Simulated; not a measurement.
**V_O (site 1) in LiLaO2 (P2_1/c), charge +1**

Aim: the structure, spin and electronic states of V_O (site 1) in LiLaO2 (P2_1/c) with charge +1. The model is a cell of 64 host atoms with 1 O taken out.

Method: plane-wave PAW DFT, PBEsol; relaxation and single points of a defect supercell at fixed charge in a uniform background.

**1. Starting point**

The cell holds 63 atoms: 16 Li, 16 La and 31 O. Its edges and angles: a = 10.981 Å, b = 9.563 Å, c = 10.981 Å, α = 111.2°, β = 111.8°, γ = 111.1°. It derives from LiLaO2 (space group P2_1/c). Nearest the centre at fractional (0.417, 0.315, 0.529): Li1 at 1.91 Å, Li7 at 1.99 Å, La23 at 2.41 Å, La25 at 2.45 Å, La17 at 2.50 Å, Li12 at 2.87 Å, O40 at 3.02 Å, O42 at 3.11 Å. The cell carries charge +1.

The host's dielectric constants go in as inputs: (4.50, 4.58, 4.51) for the electrons alone, principal values (19.87, 20.07, 24.42) with the ions, from a response run on this crystal (DFPT, PBEsol) at that run's own cell.

The cell's shortest repeat is 9.6 Å.

The total moment is held at 1 μB.

**2. Geometry, PBEsol**

Each atom starts 0.05 Å or so off its site in a random direction. Forces are taken at one point at (¼, ¼, ¼). The cell holds 1 electron fewer than the neutral one, with a uniform background that keeps it neutral on the whole. The electron count is odd, so at least one spin is unpaired; this run locks the moment at 1 μB.

Contents of qp1_M1.relax/input.yaml:

```yaml
crystal:
  lattice:
    - [-7.10172383, 6.15869257, 5.67639954]
    - [4.55785073, -6.15869257, 5.72242795]
    - [7.10172383, 6.15869257, -5.67639954]
  atoms:
    - { symbol: Li, position: [0.33570452, 0.3238903, 0.34722589] }
    - { symbol: Li, position: [0.33570452, 0.8238903, 0.84722589] }
    - { symbol: Li, position: [0.83570452, 0.3238903, 0.84722589] }
    - { symbol: Li, position: [0.83570452, 0.8238903, 0.34722589] }
    - { symbol: Li, position: [0.02333559, 0.4261097, 0.26181421] }
    - { symbol: Li, position: [0.02333559, 0.9261097, 0.76181421] }
    - { symbol: Li, position: [0.52333559, 0.4261097, 0.76181421] }
    - { symbol: Li, position: [0.52333559, 0.9261097, 0.26181421] }
    - { symbol: Li, position: [0.16429548, 0.1761097, 0.65277411] }
    - { symbol: Li, position: [0.16429548, 0.6761097, 0.15277411] }
    - { symbol: Li, position: [0.66429548, 0.1761097, 0.15277411] }
    - { symbol: Li, position: [0.66429548, 0.6761097, 0.65277411] }
    - { symbol: Li, position: [0.47666441, 0.0738903, 0.73818579] }
    - { symbol: Li, position: [0.47666441, 0.5738903, 0.23818579] }
    - { symbol: Li, position: [0.97666441, 0.0738903, 0.23818579] }
    - { symbol: Li, position: [0.97666441, 0.5738903, 0.73818579] }
    - { symbol: La, position: [0.31346854, 0.49787746, 0.61403179] }
    - { symbol: La, position: [0.31346854, 0.99787746, 0.11403179] }
    - { symbol: La, position: [0.81346854, 0.49787746, 0.11403179] }
    - { symbol: La, position: [0.81346854, 0.99787746, 0.61403179] }
    - { symbol: La, position: [0.11615433, 0.25212254, 0.06559107] }
    - { symbol: La, position: [0.11615433, 0.75212254, 0.56559107] }
    - { symbol: La, position: [0.61615433, 0.25212254, 0.56559107] }
    - { symbol: La, position: [0.61615433, 0.75212254, 0.06559107] }
    - { symbol: La, position: [0.18653146, 0.00212254, 0.38596821] }
    - { symbol: La, position: [0.18653146, 0.50212254, 0.88596821] }
    - { symbol: La, position: [0.68653146, 0.00212254, 0.88596821] }
    - { symbol: La, position: [0.68653146, 0.50212254, 0.38596821] }
    - { symbol: La, position: [0.38384567, 0.24787746, 0.93440893] }
    - { symbol: La, position: [0.38384567, 0.74787746, 0.43440893] }
    - { symbol: La, position: [0.88384567, 0.24787746, 0.43440893] }
    - { symbol: La, position: [0.88384567, 0.74787746, 0.93440893] }
    - { symbol: O, position: [0.12729314, 0.05250471, 0.16469353] }
    - { symbol: O, position: [0.12729314, 0.55250471, 0.66469353] }
    - { symbol: O, position: [0.62729314, 0.05250471, 0.66469353] }
    - { symbol: O, position: [0.62729314, 0.55250471, 0.16469353] }
    - { symbol: O, position: [0.11218881, 0.19749529, 0.82478842] }
    - { symbol: O, position: [0.11218881, 0.69749529, 0.32478842] }
    - { symbol: O, position: [0.61218881, 0.19749529, 0.32478842] }
    - { symbol: O, position: [0.61218881, 0.69749529, 0.82478842] }
    - { symbol: O, position: [0.37270686, 0.44749529, 0.83530647] }
    - { symbol: O, position: [0.37270686, 0.94749529, 0.33530647] }
    - { symbol: O, position: [0.87270686, 0.44749529, 0.33530647] }
    - { symbol: O, position: [0.87270686, 0.94749529, 0.83530647] }
    - { symbol: O, position: [0.38781119, 0.30250471, 0.17521158] }
    - { symbol: O, position: [0.38781119, 0.80250471, 0.67521158] }
    - { symbol: O, position: [0.88781119, 0.30250471, 0.67521158] }
    - { symbol: O, position: [0.88781119, 0.80250471, 0.17521158] }
    - { symbol: O, position: [0.08328271, 0.18499896, 0.47130777] }
    - { symbol: O, position: [0.08328271, 0.68499896, 0.97130777] }
    - { symbol: O, position: [0.58328271, 0.18499896, 0.97130777] }
    - { symbol: O, position: [0.58328271, 0.68499896, 0.47130777] }
    - { symbol: O, position: [0.28630881, 0.06500104, 0.64828375] }
    - { symbol: O, position: [0.28630881, 0.56500104, 0.14828375] }
    - { symbol: O, position: [0.78630881, 0.06500104, 0.14828375] }
    - { symbol: O, position: [0.78630881, 0.56500104, 0.64828375] }
    - { symbol: O, position: [0.41671729, 0.31500104, 0.52869223] }
    - { symbol: O, position: [0.41671729, 0.81500104, 0.02869223] }
    - { symbol: O, position: [0.91671729, 0.31500104, 0.02869223] }
    - { symbol: O, position: [0.91671729, 0.81500104, 0.52869223] }
    - { symbol: O, position: [0.21369119, 0.43499896, 0.35171625] }
    - { symbol: O, position: [0.21369119, 0.93499896, 0.85171625] }
    - { symbol: O, position: [0.71369119, 0.43499896, 0.85171625] }
    - { symbol: O, position: [0.71369119, 0.93499896, 0.35171625] }
  supercell: [1, 1, 1]
  defects: [{ vacancy: 56 }]
total_charge: 1
basis:
  ecutwfc: 420
  xc_grid: 2
hamiltonian:
  xc: pbesol
kpoints:
  mp_grid: { grid: [1, 1, 1], shift: [0.25, 0.25, 0.25] }
magnetization:
  spin_polarized: true
  initial_magnetization: 1
  spin_locking: { lock_magnetization: hard }
scf:
  occupations: { method: fixed }
  max_iter: 100
output:
  forces: true
  charged_corrections:
    epsilon: [4.5, 4.58, 4.51]
    static_epsilon: [[20.94, 0.0, 1.74], [0.0, 19.87, 0.0], [1.74, 0.0, 23.55]]
relax:
  f_tol: 0.02
  max_steps: 80
  random_displacement: { amplitude: 0.05, seed: 8486 }
checkpoint:
  write: "../qp1_M1.relax.run"
  compress: false
  write_wavefunctions: true
  write_every: 100000
```

Started as:

```
> dft run input.yaml --threads 4 --pin off --max-ram 7536MiB --backend cpu --events-out ev --progress --plain --runs-dir out
```

Numbers of over 12 decimals in the logs are rounded to 6 here.

What it wrote:

```text
[... repeated set-up lines and file paths are left out, and long positions are rounded to six places ...]
Engine: dft, aarch64-unknown-linux-gnu
Pseudopotentials: kind: paw
Pseudopotential: Li, paw, valence charge 3, recommended cutoff 420 eV (normal), Li.paw
Pseudopotential: La, paw, valence charge 11, recommended cutoff 420 eV (normal), La.paw
Pseudopotential: O, paw, valence charge 6, recommended cutoff 420 eV (normal), O.paw
Functional definition: PBEsol
  exchange = pbesol_x
  correlation = pbesol_c
Crystal: 63 atoms, lattice volume = 819.245 Å³
Basis set: ecut = 420 eV, 16015 PW (Γ), exchange–correlation on 150×128×150 points (8 copies of the dense FFT grid, shifted against one another)
Bands: 268, of which v1, the nominal top of the filled ones, is band 205 counted from 1 (204 counted from 0)
Symmetry: 1 space group operations
k-points: 1
Non-local potential: Li, projectors of the file, l = 0: 3, l = 1: 2, l = 2: 1
Non-local potential: La, projectors of the file, l = 0: 3, l = 1: 2, l = 2: 2, l = 3: 3
Non-local potential: O, projectors of the file, l = 0: 2, l = 1: 2, l = 2: 1
PAW form: soft (Blöchl's): semilocal exchange-correlation on the pseudo side does not see the compensation charge
PAW frozen core: La, regenerated for the run's functional, and the local potential with it (the file was generated under x = pbe(κ = 0.804, μ = 0.219515), c = pbe(β = 0.066725))
PAW frozen core: O, regenerated for the run's functional, and the local potential with it (the file was generated under x = pbe(κ = 0.804, μ = 0.219515), c = pbe(β = 0.066725))
PAW one-centre angular grid: Li, 110 points (default); XC on 64 Gauss nodes
PAW one-centre angular grid: La, 590 points (default); XC on 64 Gauss nodes
PAW one-centre angular grid: O, 110 points (default); XC on 64 Gauss nodes
Initial density: superposition of atomic densities (chi_scale 0.1, normalization cell, long waves kept (reshape's long-wave potential 0.23 eV rms))
Starting moments: Σ|m| = 1 μB on 63 of 63 sites
Initial wavefunctions: pseudopotential atomic-orbital guess
Functional: x = pbesol(κ = 0.804, μ = 0.123457), c = pbesol(β = 0.046)
SCF iter   1: F=—  HF=-119328.589268 eV  |F-HF|=—  |Δ(HF+E_count)|=         —  Δρ=3.27e-2 (↑3.27e-2 ↓3.21e-2)  dr2=3.58e1  dr2_m=6.17e-2  M=1.000 μB ∫|m|=1.042 μB  β_m=0.30  ethr=3.10e-3  ⟨swp⟩=4.0  Hψ=1770  notcnv=0  defer=118
preconditioner: auto → Resta (q_TF=auto, 2.430 Å⁻¹)  ε∞=5.9  [insulator: Δε(μ)=1.059 eV  Ē_g=10.896 eV  n_scr=194 (ndim 8)  ℏωp=24.1 eV  f_vac=0.000  ε∞_Penn≈5.9]
spin=Collinear: Resta preconditioning applied to the charge; magnetization (m = ρ↑ − ρ↓) channel mixes plain (no charge-response kernel on spin).
SCF iter   2: F=—  HF=-119323.293412 eV  |F-HF|=—  |Δ(HF+E_count)|=    5.30e0  Δρ=1.50e-2 (↑1.46e-2 ↓1.50e-2)  dr2=9.03e0  dr2_m=3.64e-2  M=1.000 μB ∫|m|=1.039 μB  β_m=0.39  ethr=3.10e-3  ⟨swp⟩=4.5  Hψ=765  notcnv=0  defer=122
SCF iter   3: F=—  HF=-119322.555316 eV  |F-HF|=—  |Δ(HF+E_count)|=   7.38e-1  Δρ=8.81e-3 (↑8.57e-3 ↓8.81e-3)  dr2=3.30e0  dr2_m=1.14e-2  M=1.000 μB ∫|m|=1.035 μB  β_m=0.63  ethr=2.21e-3  ⟨swp⟩=4.0  Hψ=574  notcnv=0  defer=123
SCF iter   4: F=—  HF=-119322.309946 eV  |F-HF|=—  |Δ(HF+E_count)|=   2.45e-1  Δρ=1.86e-3 (↑1.85e-3 ↓1.86e-3)  dr2=1.36e-1  dr2_m=2.42e-4  M=1.000 μB ∫|m|=1.040 μB  β_m=0.74  ethr=8.08e-4  ⟨swp⟩=4.5  Hψ=846  notcnv=0  defer=123
SCF iter   5: F=—  HF=-119322.344684 eV  |F-HF|=—  |Δ(HF+E_count)|=   3.47e-2  Δρ=1.53e-3 (↑1.53e-3 ↓1.51e-3)  dr2=6.85e-2  dr2_m=4.96e-5  M=1.000 μB ∫|m|=1.042 μB  β_m=0.66  ethr=3.33e-5  ⟨swp⟩=5.0  Hψ=822  notcnv=0  defer=123
SCF iter   6: F=—  HF=-119322.339050 eV  |F-HF|=—  |Δ(HF+E_count)|=   5.63e-3  Δρ=3.93e-4 (↑3.77e-4 ↓3.93e-4)  dr2=4.44e-3  dr2_m=1.36e-5  M=1.000 μB ∫|m|=1.041 μB  β_m=0.74  ethr=1.67e-5  ⟨swp⟩=3.5  Hψ=800  notcnv=0  defer=123
SCF iter   7: F=—  HF=-119322.340570 eV  |F-HF|=—  |Δ(HF+E_count)|=   1.52e-3  Δρ=1.14e-4 (↑1.14e-4 ↓1.13e-4)  dr2=5.41e-4  dr2_m=4.16e-7  M=1.000 μB ∫|m|=1.041 μB  β_m=0.83  ethr=1.09e-6  ⟨swp⟩=2.0  Hψ=844  notcnv=0  defer=123
SCF iter   8: F=—  HF=-119322.340753 eV  |F-HF|=—  |Δ(HF+E_count)|=   1.82e-4  Δρ=5.46e-5 (↑5.40e-5 ↓5.46e-5)  dr2=9.69e-5  dr2_m=8.49e-8  M=1.000 μB ∫|m|=1.041 μB  β_m=0.84  ethr=1.32e-7  ⟨swp⟩=2.0  Hψ=795  notcnv=0  defer=123
SCF iter   9: F=—  HF=-119322.340757 eV  |F-HF|=—  |Δ(HF+E_count)|=   4.53e-6  Δρ=3.97e-5 (↑3.97e-5 ↓3.96e-5)  dr2=4.72e-5  dr2_m=1.92e-8  M=1.000 μB ∫|m|=1.041 μB  β_m=0.72  ethr=2.37e-8  ⟨swp⟩=2.0  Hψ=758  notcnv=0  defer=123
SCF iter  10: F=-119322.340751 eV  HF=-119322.340751 eV  |F-HF|=3.75e-7  |Δ(HF+E_count)|=   6.60e-6  Δρ=5.95e-6 (↑5.85e-6 ↓5.95e-6)  dr2=1.48e-6  dr2_m=3.50e-9  M=1.000 μB ∫|m|=1.041 μB  ethr=2.44e-9  ⟨swp⟩=2.5  Hψ=1557  notcnv=0
SCF 1 converged in 10 iterations: F = -119322.340751 eV  dr2 = 1.48e-6
  greatest PAW one-centre occupation: 1.000 electrons in one spin orbital (limit 2), on the Li atom at site 8 (counted from 0), in its partial waves of l = 0
relax step   1: F+E_penalty+E_count = -119322.34075091 eV  Δ(F+E_penalty+E_count) = +0.000e0 eV  max|allowed force component| = 1.431e0 eV/Å  Δτ_max = 0.0000 Å  (10 SCF iters, dr2 threshold 1.00e-5 eV, accepted)
[... the SCF cycles and remarks between the steps are left out from here to the last step ...]
relax step   2: F+E_penalty+E_count = -119322.83047448 eV  Δ(F+E_penalty+E_count) = -4.897e-1 eV  max|allowed force component| = 1.546e0 eV/Å  Δτ_max = 0.1948 Å  (7 SCF iters, dr2 threshold 1.00e-4 eV, accepted)
relax step   3: F+E_penalty+E_count = -119323.32240903 eV  Δ(F+E_penalty+E_count) = -4.919e-1 eV  max|allowed force component| = 1.017e0 eV/Å  Δτ_max = 0.2000 Å  (7 SCF iters, dr2 threshold 1.00e-4 eV, accepted)
relax step   4: F+E_penalty+E_count = -119323.46511935 eV  Δ(F+E_penalty+E_count) = -1.427e-1 eV  max|allowed force component| = 3.336e-1 eV/Å  Δτ_max = 0.1762 Å  (6 SCF iters, dr2 threshold 1.00e-4 eV, accepted)
relax step   5: F+E_penalty+E_count = -119323.49235020 eV  Δ(F+E_penalty+E_count) = -2.723e-2 eV  max|allowed force component| = 6.088e-2 eV/Å  Δτ_max = 0.0312 Å  (5 SCF iters, dr2 threshold 1.20e-5 eV, accepted)
relax step   6: F+E_penalty+E_count = -119323.49520800 eV  Δ(F+E_penalty+E_count) = -2.858e-3 eV  max|allowed force component| = 3.566e-2 eV/Å  Δτ_max = 0.0115 Å  (7 SCF iters, accepted)
relax step   7: F+E_penalty+E_count = -119323.49801223 eV  Δ(F+E_penalty+E_count) = -2.804e-3 eV  max|allowed force component| = 3.033e-2 eV/Å  Δτ_max = 0.0261 Å  (7 SCF iters, accepted)
[...]
relax step  16: F+E_penalty+E_count = -119323.57886799 eV  Δ(F+E_penalty+E_count) = -7.001e-3 eV  max|allowed force component| = 3.543e-2 eV/Å  Δτ_max = 0.1000 Å  (8 SCF iters, accepted)
relax step  17: F+E_penalty+E_count = -119323.58625010 eV  Δ(F+E_penalty+E_count) = -7.382e-3 eV  max|allowed force component| = 8.391e-2 eV/Å  Δτ_max = 0.1465 Å  (8 SCF iters, accepted)
relax step  18: F+E_penalty+E_count = -119323.58462960 eV  Δ(F+E_penalty+E_count) = +1.621e-3 eV  max|allowed force component| = 7.803e-2 eV/Å  Δτ_max = 0.0914 Å  (7 SCF iters, dr2 threshold 6.27e-6 eV, rejected (line search))
relax step  19: F+E_penalty+E_count = -119323.58986199 eV  Δ(F+E_penalty+E_count) = -3.612e-3 eV  max|allowed force component| = 3.397e-2 eV/Å  Δτ_max = 0.0457 Å  (8 SCF iters, accepted)
SCF iter   1: F=—  HF=-119323.595178 eV  |F-HF|=—  |Δ(HF+E_count)|=         —  Δρ=7.65e-4 (↑6.95e-4 ↓7.65e-4)  dr2=1.67e-2  dr2_m=4.57e-5  M=1.000 μB ∫|m|=1.029 μB  β_m=0.30  ethr=4.56e-5  ⟨swp⟩=5.0  Hψ=1085  notcnv=0  defer=123
SCF iter   2: F=—  HF=-119323.594071 eV  |F-HF|=—  |Δ(HF+E_count)|=   1.11e-3  Δρ=5.43e-4 (↑4.89e-4 ↓5.43e-4)  dr2=8.82e-3  dr2_m=2.45e-5  M=1.000 μB ∫|m|=1.029 μB  β_m=0.65  ethr=4.07e-6  ⟨swp⟩=1.0  Hψ=552  notcnv=0  defer=123
SCF iter   3: F=—  HF=-119323.593004 eV  |F-HF|=—  |Δ(HF+E_count)|=   1.07e-3  Δρ=2.16e-4 (↑2.14e-4 ↓2.16e-4)  dr2=1.61e-3  dr2_m=3.79e-7  M=1.000 μB ∫|m|=1.029 μB  β_m=0.57  ethr=2.16e-6  ⟨swp⟩=2.5  Hψ=836  notcnv=0  defer=123
SCF iter   4: F=—  HF=-119323.592655 eV  |F-HF|=—  |Δ(HF+E_count)|=   3.49e-4  Δρ=5.00e-5 (↑4.87e-5 ↓5.00e-5)  dr2=7.87e-5  dr2_m=9.69e-8  M=1.000 μB ∫|m|=1.029 μB  β_m=0.76  ethr=3.92e-7  ⟨swp⟩=2.0  Hψ=828  notcnv=0  defer=121
SCF iter   5: F=—  HF=-119323.592721 eV  |F-HF|=—  |Δ(HF+E_count)|=   6.57e-5  Δρ=1.62e-5 (↑1.58e-5 ↓1.62e-5)  dr2=7.11e-6  dr2_m=1.00e-8  M=1.000 μB ∫|m|=1.029 μB  β_m=0.82  ethr=1.92e-8  ⟨swp⟩=2.0  Hψ=831  notcnv=0  defer=110
SCF iter   6: F=—  HF=-119323.592724 eV  |F-HF|=—  |Δ(HF+E_count)|=   2.84e-6  Δρ=1.08e-5 (↑1.08e-5 ↓1.08e-5)  dr2=3.35e-6  dr2_m=5.53e-10  M=1.000 μB ∫|m|=1.029 μB  β_m=0.70  ethr=1.74e-9  ⟨swp⟩=2.0  Hψ=831  notcnv=0  defer=110
SCF iter   7: F=—  HF=-119323.592723 eV  |F-HF|=—  |Δ(HF+E_count)|=   4.10e-7  Δρ=2.91e-6 (↑2.87e-6 ↓2.91e-6)  dr2=2.28e-7  dr2_m=2.20e-10  M=1.000 μB ∫|m|=1.029 μB  β_m=0.75  ethr=8.20e-10  ⟨swp⟩=2.0  Hψ=771  notcnv=0  defer=110
SCF iter   8: F=-119323.592723 eV  HF=-119323.592723 eV  |F-HF|=4.83e-9  |Δ(HF+E_count)|=   6.85e-8  Δρ=6.73e-7 (↑6.66e-7 ↓6.73e-7)  dr2=1.60e-8  dr2_m=3.99e-11  M=1.000 μB ∫|m|=1.029 μB  ethr=2.44e-11  ⟨swp⟩=3.5  Hψ=1363  notcnv=0
SCF 20 converged in 8 iterations: F = -119323.592723 eV  dr2 = 1.60e-8
relax step  20: F+E_penalty+E_count = -119323.59272335 eV  Δ(F+E_penalty+E_count) = -2.861e-3 eV  max|allowed force component| = 1.899e-2 eV/Å  Δτ_max = 0.0988 Å  (8 SCF iters, accepted)
NSCF: frozen V_eff on 1 k-points
the band table was solved once a step of the walk had ended and its energy, with any forces and stress, was formed, with the checks that follow a solve (2809 applications of the Hamiltonian). They found nothing against the state; [...]
SCF converged after 8 iterations
Stability checked in part: among states of this total moment the steps that led to this state did not find it unstable. No probe was made; neither looks for a lower state of another moment (fixed_total_moment; see scf.lower_state_search)
Magnetization: 1.0000 μB (205.0000 up, 204.0000 down)
Absolute magnetization: 1.0293 μB (∫|ρ↑−ρ↓|, with the PAW one-centre terms)
Spin contamination: 0.0020 ħ² per cell (⟨S²⟩ above its minimum at these occupations)
Per-site moments (μB) at R_I (Å): [(0.015336, 0.799626), (3.106128376918298e-5, 0.783151), (7.07156604645061e-6, 0.770409), [... 60 left out ...]
Free energy (F): -119323.592723 eV
Harris-Foulkes:  -119323.592723 eV  (|F-HF|=4.83e-9)
Internal energy: -119323.592723 eV  (E = F + TS)
E sigma→0 (E₀):  -119323.592723 eV
Fermi energy:    10.829165 (↑ 10.829165, ↓ 8.460481) eV
--- Per-component energies (eV) ---
  E_band       = -1318.197488
  E_kinetic    = 8882.364865
  E_local      = -16292.365655  (includes V_loc(G=0)·N_el)
  E_nonlocal   = 2533.833892
  E_hartree    = 5710.481413
  E_xc         = -4677.303083
  E_vxc        = -5521.257776  (∫ρ·V_xc dr)
  E_paw        = -90301.679005  (= ΣΔE_a)
  E_vpaw       = -2341.813631  (= ΣTr[D̂ρ^β])
  E_aug_tail   = 0.075028  (compensation charges beyond the density's cutoff)
  E_ewald      = -25182.806255
  E_core_change = 3.806076  (= ΣΔE_core)
  E_smearing   = -0.000000  (= −TS)
  E_closure    = 0.000000  (closes the sum)
  E_deformation_potential = 20.501500  (in the stress; not in F)
  Σ components = -119323.592723   (vs F -119323.592723, Δ=0.00e0)
--- Forces (eV/Å), atoms counted from 1 ---
  atom   1  Li    -0.00467272    -0.00308114    -0.00875188
  atom   2  Li    -0.00177731    -0.00212360     0.00117795
  [... 4 atoms left out ...]
  atom   7  Li    -0.00192494     0.00196459    -0.00123290
  [... 4 atoms left out ...]
  atom  12  Li     0.00029367     0.00192123     0.00036091
  [... 4 atoms left out ...]
  atom  17  La    -0.00351353    -0.00861949    -0.00526845
  [... 5 atoms left out ...]
  atom  23  La     0.00951512     0.00200891    -0.00324659
  [... 1 atom left out ...]
  atom  25  La     0.00067332    -0.01757858     0.00206739
  [... 7 atoms left out ...]
  atom  33  O      0.00371215     0.00151547     0.00178022
  [... 6 atoms left out ...]
  atom  40  O      0.00180640    -0.00139973    -0.00257159
  [... 1 atom left out ...]
  atom  42  O     -0.00162169     0.00393646    -0.00262104
  [... 6 atoms left out ...]
  atom  49  O      0.00150241     0.01176233    -0.00185844
  [... 14 atoms left out ...]
  max |Σ_I F_I| component: 4.34e-5 eV/Å
--- Charged-cell corrections in eV (Makov–Payne, q = +1.000 e, ε = [[20.940, 0.000, 1.740], [0.000, 19.870, 0.000], [1.740, 0.000, 23.550]]) ---
  F (periodic)     = -119323.592723  (uncorrected; the corrections below are reported, never added to it)
  E_corr1          = +0.103348  (monopole, q²α_M/2ε̄L, of the cell on which ε is isotropic)
  F Makov-Payne    = -119323.489375  (F + E_corr1; no measured alignment; for a localised charge, not one spread in a band: unchecked)
  no potential alignment in this run, which stands beside a crystal: run the host's input off dft write-host-input, and read the two finished runs by dft place-levels (neither reads a slab, a wire or a sheet, whose cell leaves a vacuum)
--- Band table (eV) ---
  k-point 0 ↑: bands = ["-34.3524", "-34.1503", "-34.0671", "-34.0558", [... 260 left out ...] "13.9350", "13.9448", "13.9503", "13.9536"]
  k-point 0 ↓: bands = ["-34.3281", "-34.1157", "-34.0671", "-34.0546", [... 260 left out ...] "13.9434", "13.9534", "13.9564", "13.9625"]
--- Relaxed structure (20 steps of the walk, 17 accepted, 0 SCFs on fresh bases) ---
  F+E_penalty+E_count = -119323.59272335 eV   max|allowed force component| = 1.899e-2 eV/Å
  atoms:
    - { symbol: Li, position: [0.392968, 0.420273, 0.367238] }
    - { symbol: Li, position: [0.337026, 0.831116, 0.853086] }
    [... 4 atoms left out ...]
    - { symbol: Li, position: [0.520842, 0.427558, 0.776756] }
    [... 4 atoms left out ...]
    - { symbol: Li, position: [0.673164, 0.685365, 0.656544] }
    [... 4 atoms left out ...]
    - { symbol: La, position: [0.311430, 0.508433, 0.615803] }
    [... 5 atoms left out ...]
    - { symbol: La, position: [0.629684, 0.252629, 0.570157] }
    [... 1 atom left out ...]
    - { symbol: La, position: [0.174334, -0.013099, 0.373955] }
    [... 7 atoms left out ...]
    - { symbol: O, position: [0.113844, 0.035804, 0.154608] }
    [... 6 atoms left out ...]
    - { symbol: O, position: [0.603442, 0.686792, 0.815063] }
    [... 1 atom left out ...]
    - { symbol: O, position: [0.381458, 0.968960, 0.350654] }
    [... 6 atoms left out ...]
    - { symbol: O, position: [0.089900, 0.189427, 0.467940] }
    [... 14 atoms left out ...]
```

Run time: 5.8 min. Hardware: 4 threads of Arm Neoverse V2, shared host; peak memory 2.7 GiB; 23 min of CPU time.

[end of part 1 of 2]

[Logs are printed without paths, hosts, clocks, repeated set-up lines and the standing remarks that a program may print on its own settings, such as how far it seeks lower states.]

[Hosts, paths, dates, database ids (printed as entryN), source tags and the programs' standing remarks are cut or masked in the printed files.]

[A defect's name tells the site on which it was built; relaxed atoms can leave that site.]

[For some hosts the program warned that the k-mesh of the response run may be too coarse for force constants and the static dielectric constant; such warnings are not shown here.]
